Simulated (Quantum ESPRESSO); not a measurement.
## Gd2O3 (P-3m1): zone-centre phonons

Aim: the zone-centre modes of Gd2O3 (P-3m1).

Program: Quantum ESPRESSO 7.5. Level of theory: DFT PBEsol, scalar-relativistic, plane waves, PseudoDojo norm-conserving, 4f in core pseudopotentials. Results are calculated unless marked as measured.

Report form: the programs' logs are mostly left out.

**1. The starting structure**

Symmetry: P-3m1, No. 164, trigonal system. The conventional cell has a = 3.729 Å, b = 3.729 Å, c = 5.894 Å, α = 90.00°, β = 90.00°, γ = 120.00°. Gd has 7 O at 2.24 to 2.60 Å nearest. Nearest to O lie 6 Gd at 2.60 Å. O has 4 Gd at 2.24 to 2.34 Å nearest. Farther neighbours and most contacts between anions are not listed.

Coordinates:

```cif
data_structure
_symmetry_space_group_name_H-M 'P-3m1'
_symmetry_Int_Tables_number 164
_cell_length_a 3.7285
_cell_length_b 3.7285
_cell_length_c 5.8941
_cell_angle_alpha 90.000
_cell_angle_beta 90.000
_cell_angle_gamma 120.000
_cell_volume 70.96
loop_
_atom_site_label
_atom_site_type_symbol
_atom_site_symmetry_multiplicity
_atom_site_Wyckoff_symbol
_atom_site_fract_x
_atom_site_fract_y
_atom_site_fract_z
_atom_site_occupancy
Gd1 Gd 2 d 0.66667 0.33333 0.75212 1
O1 O 1 a 0.00000 0.00000 0.00000 1
O2 O 2 d 0.66667 0.33333 0.35431 1
```

**2. A first look**

Before anything dear is run, a loose run with smearing shows whether this is a metal and how far the cell is from rest.

File probe.in:

```
&CONTROL
  calculation = 'scf'
  prefix      = 'x'
  outdir      = './tmp'
  pseudo_dir  = './pseudo'
  tprnfor     = .true.
  tstress     = .true.
  verbosity   = 'high'
/
&SYSTEM
  ibrav       = 4
  celldm(1)   = 7.04589284
  celldm(3)   = 1.58082011
  nat         = 5
  ntyp        = 2
  ecutwfc     = 84.0
  input_dft   = 'pbesol'
  occupations = 'smearing'
  smearing    = 'gaussian'
  degauss     = 0.01
/
&ELECTRONS
  conv_thr         = 1.0d-07
  mixing_beta      = 0.7
  electron_maxstep = 100
/
ATOMIC_SPECIES
 Gd    157.2500  Gd.upf
 O      15.9990  O.upf
ATOMIC_POSITIONS crystal
 Gd     0.666666670   0.333333330   0.752123250
 Gd     0.333333330   0.666666670   0.247876750
 O      0.000000000   0.000000000   0.000000000
 O      0.666666670   0.333333330   0.354310870
 O      0.333333330   0.666666670   0.645689130
K_POINTS automatic
 6 6 4 0 0 0
```

The run is started by

```
OMP_NUM_THREADS=1 mpirun -n 4 pw.x -nk 4 -in probe.in > probe.out
```

Elapsed: 28 s, on 4 MPI ranks of Arm Neoverse V1, shared host.

Numbers from this step:

```yaml
volume_per_atom: 14.19 Å³
pressure: -6.268 GPa
gap_on_the_k_mesh: 4.001 eV
```

A gap of 4.0 eV opens on this mesh, so the crystal is taken as an insulator; the start stands at -6.3 GPa.

**3. Relaxing the cell and atoms**

The relaxation runs at a cutoff a fifth above that of the response, since stress converges more slowly with the basis than frequencies do. Forces and stress are brought to rest with tight thresholds.

File relax.in:

```
&CONTROL
  calculation   = 'vc-relax'
  prefix        = 'x'
  outdir        = './tmp'
  pseudo_dir    = './pseudo'
  tprnfor       = .true.
  tstress       = .true.
  forc_conv_thr = 2.0d-05
  etot_conv_thr = 1.0d-07
  nstep         = 40
/
&SYSTEM
  ibrav       = 4
  celldm(1)   = 7.04589284
  celldm(3)   = 1.58082011
  nat         = 5
  ntyp        = 2
  ecutwfc     = 101
  input_dft   = 'pbesol'
  occupations = 'fixed'
  nbnd        = 22
/
&ELECTRONS
  conv_thr         = 1.0d-11
  mixing_beta      = 0.7
  electron_maxstep = 100
/
&IONS
/
&CELL
  press_conv_thr = 0.2
/
ATOMIC_SPECIES
 Gd    157.2500  Gd.upf
 O      15.9990  O.upf
ATOMIC_POSITIONS crystal
 Gd     0.666666670   0.333333330   0.752123250
 Gd     0.333333330   0.666666670   0.247876750
 O      0.000000000   0.000000000   0.000000000
 O      0.666666670   0.333333330   0.354310870
 O      0.333333330   0.666666670   0.645689130
K_POINTS automatic
 9 9 4 0 0 0
```

The run is started by

```
OMP_NUM_THREADS=1 mpirun -n 4 pw.x -nk 4 -in relax.in > relax.out
```

The job ended after 12 min (4 MPI ranks; 47 min of CPU time).

Step by step:

```csv
step,energy less that of the first step (eV),largest force (eV/Å),pressure (GPa),volume (Å³)
1,0.0000,0.4337,-6.25,70.96
2,-0.0566,0.0608,-1.08,68.72
3,-0.0584,0.0513,-0.01,68.27
4,-0.0586,0.0287,0.05,68.22
5,-0.0587,0.0033,0.02,68.20
6,-0.0588,0.0054,0.00,68.20
7,-0.0588,0.0047,0.00,68.20
8,-0.0588,0.0033,-0.01,68.20
9,-0.0588,0.0021,0.00,68.20
10,-0.0588,0.0020,0.00,68.20
11,-0.0588,0.0009,0.00,68.20
12,-0.0588,0.0004,0.00,68.20
13,-0.0587,0.0004,0.00,68.20
```

```csv
"conventional cell, symmetrised",before,after,change
a (Å),3.729,3.681,-1.3 %
b (Å),3.729,3.681,-1.3 %
c (Å),5.894,5.810,-1.4 %
volume (Å³/atom),14.19,13.64,-3.9 %
```

Final coordinates:

```cif
data_structure
_symmetry_space_group_name_H-M 'P 1'
_symmetry_Int_Tables_number 1
_cell_length_a 3.6814
_cell_length_b 3.6814
_cell_length_c 5.8104
_cell_angle_alpha 90.000
_cell_angle_beta 90.000
_cell_angle_gamma 120.000
_cell_volume 68.20
loop_
_atom_site_label
_atom_site_type_symbol
_atom_site_fract_x
_atom_site_fract_y
_atom_site_fract_z
_atom_site_occupancy
Gd1 Gd 0.66667 0.33333 0.75089 1
Gd2 Gd 0.33333 0.66667 0.24911 1
O3 O 0.00000 0.00000 0.00000 1
O4 O 0.66667 0.33333 0.35477 1
O5 O 0.33333 0.66667 0.64523 1
```

The last row of the table of steps is pw.x's closing run on a basis chosen anew for the final cell, so its energy can jump.

Read from the output:

```
volume per atom   : 13.64 Å³
pressure          : 0 GPa
gap on the k-mesh : 4.029 eV
```

The volume changes by -3.9 % from the cell with which this run began.

**4. Self-consistent run for the response**

Perturbation theory inherits every error of the wavefunctions, so the threshold is set near the limit of the arithmetic. With a gap, occupations are fixed, which also allows the response to an electric field.

File scf.in:

```
&CONTROL
  calculation = 'scf'
  prefix      = 'x'
  outdir      = './tmp'
  pseudo_dir  = './pseudo'
  tprnfor     = .true.
  tstress     = .true.
/
&SYSTEM
  ibrav       = 4
  celldm(1)   = 6.95676931
  celldm(3)   = 1.57833065
  nat         = 5
  ntyp        = 2
  ecutwfc     = 84.0
  input_dft   = 'pbesol'
  occupations = 'fixed'
  nbnd        = 22
/
&ELECTRONS
  conv_thr         = 1.0d-12
  mixing_beta      = 0.7
  electron_maxstep = 100
/
ATOMIC_SPECIES
 Gd    157.2500  Gd.upf
 O      15.9990  O.upf
ATOMIC_POSITIONS crystal
 Gd     0.666666667   0.333333333   0.750893436
 Gd     0.333333333   0.666666667   0.249106564
 O      0.000000000   0.000000000   0.000000000
 O      0.666666667   0.333333333   0.354765576
 O      0.333333333   0.666666667   0.645234424
K_POINTS automatic
 9 9 4 0 0 0
```

The run is started by

```
OMP_NUM_THREADS=1 mpirun -n 4 pw.x -nk 4 -in scf.in > scf.out
```

Wall time 1.8 min (4 MPI ranks); 7.3 min of CPU time.

Numbers from this step:

```
pressure : -0.02867 GPa
```

The cell stands at -0.029 GPa, close enough for phonons.

**5. Linear response at Γ**

At q = 0 one unit cell holds all displacements; symmetry groups them into irreducible representations that are solved one by one. The response to a field gives ε∞ and the Born charges, which polar modes need.

File ph.in:

```
phonons
&INPUTPH
  prefix = 'x'
  outdir = './tmp'
  fildyn = 'g.dyn'
  tr2_ph = 1.0d-18
  epsil  = .true.
/
0.000000000000 0.000000000000 0.000000000000
```

The run is started by

```
OMP_NUM_THREADS=1 mpirun -n 4 ph.x -nk 4 -in ph.in > ph.out
```

The job ended after 44 min (4 MPI ranks).

Numbers from this step:

| Item | Value |
| --- | --- |
| miss of the charge sum rule | 5.70e-4 e |
| largest acoustic frequency at the zone centre before the sum rule | -11.24 cm⁻¹ |
| highest optical zone-centre mode (no LO-TO term) | 492.9 cm⁻¹ |
| lowest optical zone-centre mode | 106.0 cm⁻¹ |
| mean high-frequency dielectric constant | 4.634 |
| largest Born charge in size (third of the trace) | 3.849 e |

Born charge (rows field, columns displacement), before the sum rule (e), principal values of the symmetric part by kind of site:

```csv
atom,atoms with these values,low,middle,high,mean
Gd1,2,3.62,3.96,3.96,3.85
O3,1,-2.60,-2.60,-2.42,-2.54
O4,2,-2.66,-2.66,-2.41,-2.58
```

In full for O3:

```
-2.60  0.00  0.00
 0.00 -2.60  0.00
 0.00  0.00 -2.42
```

High-frequency dielectric tensor:

```
4.68 0.00 0.00
0.00 4.68 0.00
0.00 0.00 4.54
```

The acoustic modes at Γ come out as far as 11.2 cm⁻¹ from zero, where they should vanish, a sizeable error of basis and grid or of the response kernel of this functional; the Born charges miss their sum rule by 5.7e-4 e, which is good.

**6. Modes with the sum rule**

A rigid shift of the crystal must cost nothing, but grids and finite bases break this; the acoustic sum rule is imposed before the matrix is diagonalised again. With Born charges the intensities follow, and the static dielectric tensor.

File dynmat.in:

```
&INPUT
  fildyn = 'g.dyn'
  asr    = 'crystal'
  fileig = 'dynmat.eig'
  lperm  = .true.
/
```

The run is started by

```
dynmat.x -in dynmat.in > dynmat.out
```

Run time: 0.45 s. Hardware: 1 thread.

Read from the output:

```
mean static dielectric constant : 21.41
```

Unit eigenvectors of the mass-weighted matrix after the sum rule; no LO-TO term. Modes at Γ, with each element's share of the kinetic energy:

```csv
mode,frequency (cm⁻¹),symmetry,Gd %,O %
1,0.0,acoustic,87,13
2,0.0,acoustic,87,13
3,0.0,acoustic,87,13
4,106.0,Eg,97,3
5,106.0,Eg,97,3
6,195.4,A1g,98,2
7,204.2,Eu,8,92
8,204.2,Eu,8,92
9,234.4,A2u,12,88
10,446.8,Eu,6,94
11,446.8,Eu,6,94
12,460.5,A1g,2,98
13,476.3,A2u,1,99
14,492.9,Eg,3,97
15,492.9,Eg,3,97
```

Displacements in mode 4 (106.0 cm⁻¹), the largest set to 1:
```
Gd1  1.00 -0.64  0.00
Gd2 -1.00  0.64  0.00
O3   0.00  0.00  0.00
O4  -0.51  0.33  0.00
O5   0.51 -0.33  0.00
```

Displacements in mode 6 (195.4 cm⁻¹), the largest set to 1:
```
Gd1  0.00  0.00  1.00
Gd2  0.00  0.00 -1.00
O3   0.00  0.00  0.00
O4   0.00  0.00 -0.45
O5   0.00  0.00  0.45
```

Degenerate modes summed, no LO-TO term. Infrared lines, with heights relative to the strongest:

```csv
position (cm⁻¹),lines merged,label,"IR intensity, relative"
106,2,Eg,0.0
195,1,A1g,0.0
204,2,Eu,100
234,1,A2u,68
447,2,Eu,74
460,1,A1g,0.0
476,1,A2u,4.8
493,2,Eg,0.0
```

Static dielectric tensor (ions relaxed, fixed cell):

```
22.00  0.00  0.00
 0.00 22.00  0.00
 0.00  0.00 20.23
```

The rule also moves an optical mode by 2.3 cm⁻¹.

**7. A frozen mode**

The atoms are moved along one mode, by 0.015 Å at most in any Cartesian component, and the restoring forces give its frequency without the response code: a check of the response kernel of this functional.

File frozen.in:

```
&CONTROL
  calculation = 'scf'
  prefix      = 'x'
  outdir      = './tmp'
  pseudo_dir  = './pseudo'
  tprnfor     = .true.
/
&SYSTEM
  ibrav       = 4
  celldm(1)   = 6.95676931
  celldm(3)   = 1.57833065
  nat         = 5
  ntyp        = 2
  ecutwfc     = 84.0
  input_dft   = 'pbesol'
  occupations = 'fixed'
  nbnd        = 22
/
&ELECTRONS
  conv_thr         = 1.0d-11
  mixing_beta      = 0.7
  electron_maxstep = 100
/
ATOMIC_SPECIES
 Gd    157.2500  Gd.upf
 O      15.9990  O.upf
ATOMIC_POSITIONS crystal
 Gd     0.666848181   0.333272160   0.750893436
 Gd     0.333151819   0.666727840   0.249106564
 O      0.000000000   0.000000000   0.000000000
 O      0.670153737   0.332158320   0.354765576
 O      0.329846263   0.667841680   0.645234424
K_POINTS automatic
 9 9 4 0 0 0
```

The run is started by

```
OMP_NUM_THREADS=1 mpirun -n 4 pw.x -nk 4 -in frozen.in > frozen.out
```

Wall time 6 min (4 MPI ranks).

Numbers from this step:

```yaml
gap_on_the_k_mesh: 4.030 eV
frequency_from_the_forces: 489.3 cm⁻¹
frequency_from_linear_response: 492.9 cm⁻¹
```

The forces give 489.3 cm⁻¹ against 492.9 cm⁻¹ from linear response after the sum rule.

**8. A frozen mode**

frozen.in, as its differences from that of step 7:

```diff
@@ -27,7 +27,7 @@
 ATOMIC_POSITIONS crystal
- Gd     0.666848181   0.333272160   0.750893436
- Gd     0.333151819   0.666727840   0.249106564
+ Gd     0.669246294   0.330343435   0.750893436
+ Gd     0.330753706   0.669656565   0.249106564
  O      0.000000000   0.000000000   0.000000000
- O      0.670153737   0.332158320   0.354765576
- O      0.329846263   0.667841680   0.645234424
+ O      0.665345359   0.334863458   0.354765576
+ O      0.334654641   0.665136542   0.645234424
 K_POINTS automatic
```

The job ended after 5.5 min (4 MPI ranks; 22 min of CPU time).

Numbers from this step:

- gap on the k-mesh: 4.029 eV
- frequency from the forces: 105.7 cm⁻¹
- frequency from linear response: 106 cm⁻¹

The forces give 105.7 cm⁻¹ against 106.0 cm⁻¹ from linear response after the sum rule.

**9. The LO-TO splitting (1 0 0)**

A longitudinal polar mode sets up a macroscopic field that stiffens it; the term hangs on the direction from which q goes to zero.

File dynmat.in:

```
&INPUT
  fildyn = 'g.dyn'
  asr    = 'crystal'
  fileig = 'dynmat.eig'
  q(1)   = 1.0
  q(2)   = 0.0
  q(3)   = 0.0
/
```

The run is started by

```
dynmat.x -in dynmat.in > dynmat.out
```

Elapsed: 0.45 s, on 1 thread.

Read from the output:

| Quantity | Value |
| --- | --- |
| highest mode moved by the LO-TO term | 606.3 cm⁻¹ |

Zone-centre frequencies as printed; negative means imaginary. Modes:

```csv
mode,frequency (cm⁻¹)
1,0
2,0
3,0
4,106
5,106
6,195.4
7,204.2
8,234.4
9,326.2
10,446.8
11,460.5
12,476.3
13,492.9
14,492.9
15,606.3
```

The field moves 2 modes; the highest of them now lies at 606 cm⁻¹, where the highest that moved away lay at 447.

**10. The LO-TO splitting (0 0 1)**

File dynmat.in:

```
&INPUT
  fildyn = 'g.dyn'
  asr    = 'crystal'
  fileig = 'dynmat.eig'
  q(1)   = 0.0
  q(2)   = 0.0
  q(3)   = 1.0
/
```

The run is started by

```
dynmat.x -in dynmat.in > dynmat.out
```

The job ended after 0.45 s (1 thread).

Numbers from this step:

| Quantity | Value |
| --- | --- |
| highest mode moved by the LO-TO term | 539.0 cm⁻¹ |

Zone-centre frequencies as printed; negative means imaginary. Modes:

```csv
mode,frequency (cm⁻¹)
1,0
2,0
3,0
4,106
5,106
6,195.4
7,204.2
8,204.2
9,437.2
10,446.8
11,446.8
12,460.5
13,492.9
14,492.9
15,539
```

The field moves 2 modes; the highest of them now lies at 539 cm⁻¹, where the highest that moved away lay at 476.

**11. The LO-TO splitting (1 1 1)**

File dynmat.in:

```
&INPUT
  fildyn = 'g.dyn'
  asr    = 'crystal'
  fileig = 'dynmat.eig'
  q(1)   = 1.0
  q(2)   = 1.0
  q(3)   = 1.0
/
```

The run is started by

```
dynmat.x -in dynmat.in > dynmat.out
```

Elapsed: 0.45 s, on 1 thread.

Numbers from this step:

```yaml
highest_mode_moved_by_the_lo_to_term: 587.8 cm⁻¹
```

Zone-centre frequencies as printed; negative means imaginary. Modes:

```csv
mode,frequency (cm⁻¹)
1,0
2,0
3,0
4,106
5,106
6,195.4
7,204.2
8,221.8
9,354.1
10,446.8
11,460.5
12,474.4
13,492.9
14,492.9
15,587.8
```

The field moves 4 modes; the highest of them now lies at 588 cm⁻¹, where the highest that moved away lay at 476.

**12. Outcome**

| Property | Result |
| --- | --- |
| space group after relaxation | P-3m1 |
| volume per atom | 13.6 Å³ |
| gap on the k-mesh | 4.03 eV |
| highest optical zone-centre mode (no LO-TO term) | 492.9 cm⁻¹ |
| lowest optical zone-centre mode | 106.0 cm⁻¹ |
| highest mode moved by the LO-TO term | 606.3 cm⁻¹ |
| mean high-frequency dielectric constant | 4.63 |
| largest Born charge in size (third of the trace) | 3.85 e |
| mean static dielectric constant | 21.4 |
| imaginary optical modes at the zone centre (no q mesh in this session) | none |

**Reading.** At the PBEsol level the optical modes of Gd2O3 (P-3m1) at the zone centre (no LO-TO term) run from 106 to 493 cm⁻¹. Along the directions run, the highest mode that the macroscopic field moves lies at 606 cm⁻¹. Lattice motion raises the mean dielectric constant from 4.634 to 21.41. Of the 12 optical modes, 6 are Raman active alone and 6 are infrared active alone; inversion symmetry keeps the two sets apart. These are harmonic frequencies at zero temperature: anharmonic shifts and linewidths and thermal expansion are left out. Spin-orbit coupling is left out, which can matter for the heavy elements here. The 4f electrons are frozen in the core as for a trivalent ion, in files made for PBE, so their moments and any magnetic order are left out. The structure comes from a database and need not be the phase that is stable at ambient conditions.

[Host names and launcher messages were left out of these logs when they were recorded.]

[Logs are printed without paths, hosts, clocks, repeated set-up lines and the standing remarks that a program may print on its own settings, such as how far it seeks lower states.]

[Hosts, paths, dates, database ids (printed as entryN), source tags and the programs' standing remarks are cut or masked in the printed files.]
